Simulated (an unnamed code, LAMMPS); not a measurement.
**What do other settings change for poly(vinylidene fluoride) with Li+ BF4- (capped chains of 10 units) at 300 K (142 atoms)?**

Density of this cell: 1.69 g/cm³. The cell holds 142 atoms: 44 C, 44 F, 52 H, 1 B and 1 Li. Cell: a = 11.217 Å, b = 11.217 Å, c = 11.217 Å, α = 90.0°, β = 90.0°, γ = 90.0°. 2 poly(vinylidene fluoride) chains of 10 units with methyl end groups, 1 Li+, 1 BF4- placed at random, at 1.69 g/cm³; overlaps pushed apart, then 20 ps at 800 K with stiff harmonic cages for PF6 and BF4 with UFF radii; Joung-Cheatham ions (J. Phys. Chem. B 112, 9020 (2008)); MMFF94 bonds, angles, torsions, charges and radii (Halgren, J. Comput. Chem. 17, 490 (1996)) in harmonic and 12-6 forms; charges of ions scaled by 0.8. Snapshot after 30 ps at 300 K and fixed volume.

Geometry: as in the input.

Reference run: Kohn-Sham DFT, PBE+D3(BJ), PAW (set soft_2), plane waves (unnamed code), cutoff 420 eV, Γ point, gaussian smearing of 0.05 eV.

| Property | Result |
| --- | --- |
| r.m.s. force component | 1.03 eV/Å |
| pressure | 6.505 GPa |
| gap (highest filled to lowest empty level) | 5.987 eV |
| SCF cycles | 9 |
| time | 10 s on 8 threads of Intel Xeon Platinum 8488C (Sapphire Rapids), shared host |

Variants, in no order:
A. functional PBE0+D3(BJ)
B. support functions medium
C. own harder PAW set (1050 eV)
D. functional revPBE+D3(BJ)
E. r2SCAN+rVV10 (500 eV)

**Question.** Rank the variants by how far their forces lie from the reference's, least first.

B, C, D, E, A.

```
                        variant  Δ force, r.m.s. (meV/Å)  share of r.m.s. force (%)
    B. support functions medium                     5.99                      0.582
C. own harder PAW set (1050 eV)                     13.9                       1.35
    D. functional revPBE+D3(BJ)                     79.6                       7.73
       E. r2SCAN+rVV10 (500 eV)                      149                       14.5
      A. functional PBE0+D3(BJ)                      311                       30.2
```

[Logs are printed without paths, hosts, clocks, repeated set-up lines and the standing remarks that a program may print on its own settings, such as how far it seeks lower states.]

[Hosts, paths, dates, database ids (printed as entryN), source tags and the programs' standing remarks are cut or masked in the printed files.]

[The MMFF94 radii named for the starting cell were scaled by 0.96; in molecules described by MMFF94, hydrogen bound to N, O or S took a small fixed 12-6 site in their place.]
